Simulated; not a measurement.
# GeSe (Pnma): the dielectric response by several routes

Aim: the electronic dielectric constant of GeSe (Pnma) by perturbation theory, a sum over states and the RPA step of G0W0.

Program: an electronic-structure code. Level of theory: linear response on PBE, plane waves, PAW. Results are calculated unless marked as measured.

This is a report of a sequence of runs, with most program output left out.

The database entry behind the starting cell differs from later determinations by our own check (about 0.3 % short), so it need not match the best structure at ambient conditions.

In doubt: the program warns that the response may not be converged on this k-mesh (step 2), which bears on dielectric and field responses.

## Step 1: The starting structure

It takes space group Pnma (No. 62, orthorhombic). The conventional cell has a = 10.790 Å, b = 3.820 Å, c = 4.380 Å, α = 90.00°, β = 90.00°, γ = 90.00°. Nearest to Ge lie 3 Se at 2.54 to 2.58 Å. Se has 3 Ge at 2.54 to 2.58 Å nearest. Farther neighbours and most contacts between anions are not listed.

The cell and positions come from the Crystallography Open Database and are kept as given unless a step says otherwise. The default PAW set here is soft_2. Its files were made with PBE.

## Step 2: Response to a homogeneous field

The response to a uniform field gives ε∞, a yardstick for the screening that GW builds on its mesh.

This step: dielectric response by perturbation theory, PBE, plane waves, PAW.

File input.yaml:

```yaml
crystal:
  lattice:
    - [10.79, 0.0, 0.0]
    - [0.0, 3.82, 0.0]
    - [0.0, 0.0, 4.38]
  atoms:
    - { symbol: Ge, position: [0.121, 0.75, 0.894] }
    - { symbol: Ge, position: [0.621, 0.75, 0.606] }
    - { symbol: Ge, position: [0.379, 0.25, 0.394] }
    - { symbol: Ge, position: [0.879, 0.25, 0.106] }
    - { symbol: Se, position: [0.852, 0.75, 0.497] }
    - { symbol: Se, position: [0.352, 0.75, 0.003] }
    - { symbol: Se, position: [0.648, 0.25, 0.997] }
    - { symbol: Se, position: [0.148, 0.25, 0.503] }
kpoints:
  mp_grid: { grid: [2, 6, 6] }
hamiltonian:
  xc: pbe
scf:
  occupations: { method: fixed }
dielectric: {}
```

Command:

```sh
> dft run input.yaml --threads 3 --pin off --max-ram 64512MiB --backend cuda --events-out ev --progress --plain --runs-dir out --devices 1 --max-vram 24GiB  # rebuilt from the run's record
```

It took 71 s on 1 × NVIDIA H100 80GB HBM3 (shared by 3 runs) with 3 threads of AMD EPYC 7R13 (Zen 3), shared host; peak memory 7.2 GiB; 2.7 min of CPU time.

This step gave:

```yaml
stated_error_of_eps_infinity: 0.72
```

One over ε∞ averages 0.06, well under the quarter of exact exchange in PBE0, which by this rule of thumb may open the gap too far.

High-frequency dielectric tensor:

```
16.30  0.00  0.00
 0.00 18.63  0.00
 0.00  0.00 17.08
```

Born effective charge (e), principal values of the symmetric part by kind of site:

| atom | atoms with these values | low | middle | high | mean |
| --- | --- | --- | --- | --- | --- |
| Ge1 | 4 | 2.47 | 3.11 | 3.37 | 2.99 |
| Se5 | 4 | -3.53 | -3.37 | -2.05 | -2.99 |

In full for Ge1:

```
 2.85  0.00 -0.06
 0.00  3.37  0.00
 0.69  0.00  2.74
```

## Step 3: Independent-particle spectrum

The independent-particle spectrum shows where the oscillator strength lies, before excitons and local fields.

This step: independent-particle optics on PBE, plane waves, PAW.

Edit input.yaml of step 2 so:

```diff
@@ -20,2 +20,4 @@
   occupations: { method: fixed }
-dielectric: {}
+  n_extra_bands: 123
+output:
+  optics: { e_range: [0, 25], de: 0.1, sigma: 0.2 }
```

Elapsed: 52 s, on 1 × NVIDIA H100 80GB HBM3 (shared by 3 runs) with 3 threads; peak memory 3.6 GiB.

This step gave:

- ε∞ without local fields (xx, yy, zz): 17.86, 19.58, 18.56
- electrons in the f-sum (xx, yy, zz): 49.07, 49.14, 49.10
- bands in the explicit sum (the static value is completed to all bands): 183

The sum gives ε∞ = 17.86, 19.58 and 18.56 without local fields.

The ε₂ has structure finer than the step of the table below, so its rows give means over 1 eV, whole bins alone (the curve runs from 0 to 25 eV). Peaks (eV: height): xx 2.1: 20.3, 3.8: 22.3; yy 2.4: 31.2; zz 3.0: 29.6.

Independent particles, no local fields, Gaussian width 0.2 eV. ε₂ against photon energy; means over each step:

| photon energy (eV) | xx | yy | zz |
| --- | --- | --- | --- |
| 1 | 1.45 | 0.532 | 1.90 |
| 2 | 16.7 | 20.8 | 14.4 |
| 3 | 18.4 | 27.1 | 26.9 |
| 4 | 19.9 | 18.1 | 20.2 |
| 5 | 13.0 | 9.98 | 9.35 |
| 6 | 7.22 | 6.45 | 5.45 |
| 7 | 3.46 | 3.33 | 3.31 |
| 8 | 3.00 | 3.01 | 2.80 |
| 9 | 2.88 | 2.64 | 3.02 |
| 10 | 2.60 | 2.02 | 2.17 |
| 11 | 1.47 | 1.49 | 1.97 |
| 12 | 0.968 | 0.988 | 1.22 |
| 13 | 0.619 | 0.689 | 0.744 |
| 14 | 0.522 | 0.522 | 0.551 |
| 15 | 0.480 | 0.481 | 0.493 |
| 16 | 0.400 | 0.406 | 0.423 |
| 17 | 0.328 | 0.345 | 0.358 |
| 18 | 0.275 | 0.291 | 0.283 |
| 19 | 0.199 | 0.224 | 0.212 |
| 20 | 0.155 | 0.172 | 0.166 |
| 21 | 0.135 | 0.132 | 0.140 |
| 22 | 0.123 | 0.113 | 0.118 |
| 23 | 0.103 | 0.0966 | 0.0989 |
| 24 | 0.0838 | 0.0789 | 0.0819 |

Independent particles, no local fields, Gaussian width 0.2 eV. Table of loss function by photon energy; read off at these points:

| photon energy (eV) | xx | yy | zz |
| --- | --- | --- | --- |
| 0.0 | 0 | 0 | 0 |
| 1.0 | 4.0e-4 | 4.6e-5 | 0.00143 |
| 2.0 | 0.0247 | 0.0147 | 0.0190 |
| 3.0 | 0.0381 | 0.0350 | 0.0300 |
| 4.0 | 0.0478 | 0.0477 | 0.0451 |
| 5.0 | 0.0690 | 0.0790 | 0.0734 |
| 6.0 | 0.0738 | 0.0825 | 0.101 |
| 7.0 | 0.145 | 0.135 | 0.147 |
| 8.0 | 0.205 | 0.205 | 0.267 |
| 9.0 | 0.281 | 0.231 | 0.233 |
| 10.0 | 0.216 | 0.264 | 0.315 |
| 11.0 | 0.251 | 0.288 | 0.305 |
| 12.0 | 0.301 | 0.366 | 0.322 |
| 13.0 | 0.463 | 0.474 | 0.442 |
| 14.0 | 0.801 | 0.828 | 0.724 |
| 15.0 | 1.16 | 1.26 | 1.19 |
| 16.0 | 1.77 | 1.79 | 1.66 |
| 17.0 | 2.59 | 2.64 | 2.39 |
| 18.0 | 3.56 | 3.45 | 3.41 |
| 18.8 | 4.60 | 4.11 | 4.36 |
| 19.0 | 4.46 | 4.07 | 4.33 |
| 20.0 | 2.70 | 3.00 | 2.86 |
| 21.0 | 1.36 | 1.53 | 1.55 |
| 22.0 | 0.873 | 0.813 | 0.897 |
| 23.0 | 0.571 | 0.532 | 0.551 |
| 24.0 | 0.355 | 0.323 | 0.344 |
| 25.0 | 0.229 | 0.227 | 0.229 |

Independent particles, no local fields, Gaussian width 0.2 eV. Table of ε₁ by photon energy:

| photon energy (eV) | xx | yy | zz |
| --- | --- | --- | --- |
| 0 | 17.8 | 19.5 | 18.5 |
| 1 | 21.6 | 23.0 | 22.6 |
| 2 | 20.3 | 31.8 | 23.4 |
| 3 | 12.4 | 4.55 | 10.5 |
| 4 | -0.752 | -6.41 | -6.62 |
| 5 | -4.70 | -5.09 | -6.47 |
| 6 | -6.77 | -6.06 | -4.93 |
| 7 | -3.44 | -3.70 | -3.41 |
| 8 | -2.39 | -2.33 | -1.64 |
| 9 | -1.29 | -2.05 | -1.86 |
| 10 | -2.29 | -1.90 | -1.49 |
| 11 | -1.91 | -1.71 | -1.59 |
| 12 | -1.51 | -1.31 | -1.51 |
| 13 | -0.978 | -0.986 | -1.06 |
| 14 | -0.612 | -0.596 | -0.674 |
| 15 | -0.430 | -0.387 | -0.415 |
| 16 | -0.259 | -0.251 | -0.276 |
| 17 | -0.141 | -0.113 | -0.147 |
| 18 | -0.0244 | -0.0213 | -0.0495 |
| 19 | 0.0737 | 0.0764 | 0.0658 |
| 20 | 0.182 | 0.167 | 0.175 |
| 21 | 0.284 | 0.263 | 0.267 |
| 22 | 0.356 | 0.355 | 0.344 |
| 23 | 0.414 | 0.414 | 0.413 |
| 24 | 0.480 | 0.486 | 0.479 |
| 25 | 0.553 | 0.561 | 0.554 |

## Step 4: RPA screening from the G0W0 run

Now the one-shot GW correction: screening in the RPA, then the self-energy of the levels asked for.

This step: G0W0 on PBE, plane waves, PAW.

input.yaml, the sections that differ from step 3:

```yaml
kpoints:
  mp_grid: { grid: [2, 4, 4] }
scf:
  occupations: { method: fixed }
gw:
  n_empty_bands: 1159
  ecut_chi: 200.0
  qp_bands: [v2, c2]
  qp_kpoints: band_edges
  screening: { model: contour_deformation }
# crystal, hamiltonian: as in step 3
# output: removed
```

It took 63 s on 1 × NVIDIA H100 80GB HBM3 (shared by 3 runs) with 3 threads; peak memory 6.5 GiB; 2.1 min of CPU time.

Numbers from this step:

| Item | Value |
| --- | --- |
| bands summed | 1219 |
| RPA ε∞ on this mesh (eigenvalues) | 13.16, 14.09, 21.59 |
| plane waves in the screening matrix | 1167 |
| G0W0 gap on the mesh | 1.172 eV |
| k of the valence top | 0, 0, 0 |
| k of the conduction bottom | 0, 0, 0 |
| starting gap on the mesh | 0.7349 eV |
| least direct G0W0 gap on the computed points | 1.172 eV |

The gap on the mesh goes from 0.73 eV to 1.17 eV, a correction of +0.44 eV. Between the two edge states, bare exchange in place of the xc potential would open the gap by 4.85 eV, and correlation takes back 4.41 eV.

Mean over the mesh in bins of 0.25 1/Å. Static inverse dielectric function, diagonal against length of q+G:

| length of q+G (Å⁻¹) | static inverse dielectric function, diagonal |
| --- | --- |
| 0.32 | 0.0999 |
| 0.54 | 0.149 |
| 0.99 | 0.276 |
| 1.24 | 0.359 |
| 1.50 | 0.438 |
| 2.00 | 0.583 |
| 2.25 | 0.643 |
| 2.51 | 0.700 |
| 3.00 | 0.783 |
| 3.26 | 0.817 |
| 3.50 | 0.846 |
| 4.01 | 0.898 |
| 4.25 | 0.917 |
| 4.51 | 0.932 |
| 5.00 | 0.953 |
| 5.25 | 0.961 |
| 5.50 | 0.967 |
| 6.00 | 0.977 |
| 6.25 | 0.981 |
| 6.50 | 0.984 |
| 7.00 | 0.989 |
| 7.18 | 0.991 |

## Step 5: The values together

Times are wall times on 1 × NVIDIA H100 80GB HBM3 (shared by 3 runs) with 3 threads of AMD EPYC 7R13 (Zen 3), shared host, good to a factor of about two.

| method | mesh | ε∞, low | middle | high | mean | time |
| --- | --- | --- | --- | --- | --- | --- |
| perturbation theory (local fields and xc kernel) | 2×6×6 (response on 1008 points) | 16.30 | 17.08 | 18.63 | 17.34 | 71 s |
| sum over states (no local fields) | 2×6×6 | 17.86 | 18.56 | 19.58 | 18.66 | 52 s |
| RPA with local fields, on the GW mesh | 2×4×4 | 13.16 | 14.09 | 21.59 | 16.28 | 63 s |

## Step 6: What came out

```json
{
 "perturbation theory (local fields and xc kernel)": "16.30, 17.08, 18.63",
 "sum over states (no local fields)": "17.86, 18.56, 19.58",
 "RPA with local fields, on the GW mesh": "13.16, 14.09, 21.59"
}
```

What this shows: Mean Born effective charge: Ge1 2.99, Se5 -2.99 e. The most distinct maxima of the ε₂ (xx) lie at 2.1 and 3.8 eV, the highest at 3.8 eV. The loss function (xx) has its highest peak at 18.8 eV. The sum without local fields gives 18.66 in the mean against 17.34 by perturbation theory; local fields lower ε∞ and the xc kernel gives part of it back, though the sum also carries the error of its own mesh. The RPA values on the 2×4×4 mesh average 0.94 times those of perturbation theory (means 16.28 and 17.34, which can hide unlike anisotropies). Without the xc kernel RPA should lie a little lower, as the mean does. PBE usually puts the gap too low, which tends to raise ε∞. Ions are clamped, so the lattice part of the static constant is not in these numbers.

[Paths, hosts, dates, memory and timing lines, banners, echoed tables and standing remarks are left out of the program output.]

[Logs are printed without paths, hosts, clocks, repeated set-up lines and the standing remarks that a program may print on its own settings, such as how far it seeks lower states.]

[Runs of the session that timed out or met a known fault of the program may be left out.]

[Cells called generated may have been cut or substituted from an entry of the Crystallography Open Database or the Materials Project.]

[Hosts, paths, dates, database ids (printed as entryN), source tags and the programs' standing remarks are cut or masked in the printed files.]
